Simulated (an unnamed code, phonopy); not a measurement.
## CaS (Oldhamite): free energy at 300 K against volume, fitted and tested on a withheld row

The database entry behind the starting cell differs from later determinations by our own check (0.1 to 0.3 % short, probably kX units), so it need not match the best structure at ambient conditions.

System: CaS (Oldhamite), 1 Ca and 1 S in the cell, space group Fm-3m. From the study “CaS (Oldhamite, Fm-3m): a volume series of phonon spectra”.

Method: DFT LDA, scalar-relativistic, plane waves, PAW (unnamed code). Settings shared by all rows: cutoff 420 eV.

Results; the value marked ? is withheld:

```tsv
volume (Å³/atom)	free energy at 300 K (meV/atom)
20.883	?
21.206	3.92
21.529	1.03
21.852	0.17
22.174	1.21
22.605	5.28
```

**Question.** Fit the rows given and predict the free energy at 300 K at volume = 20.883 Å³/atom.

**Law.** Energy against volume follows the Birch–Murnaghan form, which is a polynomial in the Eulerian strain: second order (which fixes B′ at 4), a parabola in t = (V/21.852)^(−2/3) − 1. In symbols, E = c0 + c1 t + c2 t², with free energy at 300 K in meV/atom.

**Fit.** Least squares on 5 rows gives c0 = 0.17575, c1 = -11.3765 and c2 = 9729.53.

```tsv
volume (Å³/atom)	t	computed	fit	computed − fit
21.206	0.020207	3.92	3.919	0.001
21.529	0.0099772	1.03	1.031	-0.001
21.852	0	0.17	0.176	-0.006
22.174	-0.0097046	1.21	1.202	0.008
22.605	-0.022333	5.28	5.282	-0.002
```

The slope vanishes at t = 5.85e-4, so the minimum lies at V = 21.852 × (1 + t)^(−3/2) = 21.83 Å³/atom. There B = V d²E/dV² = (4/9)(1 + t)² (d²E/dt²) / V = 63.5 GPa.

**Prediction.** At volume = 20.883 Å³/atom, t = 0.0307, so the law predicts 8.996 meV/atom. The computed value is 9.02 meV/atom, 0.024 above the prediction. The row lies beyond the fitted rows, so this is an extrapolation. The miss is 5.3 times the rms residual of the fit, 0.004.

Measured cost of this study's runs, whether or not they are used above (unnamed code, LDA, CaS, 2 atoms, cutoff 420 eV), all on 4 threads of Arm Neoverse V2, shared host:

| run | k-mesh | q-mesh | runs | wall time |
| --- | --- | --- | --- | --- |
| SCF | 6×6×6 | – | 1 | 0.34 s |
| cell relaxation | 8×8×8 | – | 2 | 1 to 1.8 s each |
| DFPT phonons | 8×8×8 | 4×4×4 | 6 | 54 to 64 s each |
| SCF | 8×8×8 | – | 5 | 0.41 to 0.42 s each |

[Logs are printed without paths, hosts, clocks, repeated set-up lines and the standing remarks that a program may print on its own settings, such as how far it seeks lower states.]

[Hosts, paths, dates, database ids (printed as entryN), source tags and the programs' standing remarks are cut or masked in the printed files.]

[A step with changed settings may run another functional than the one named; its input shows which.]
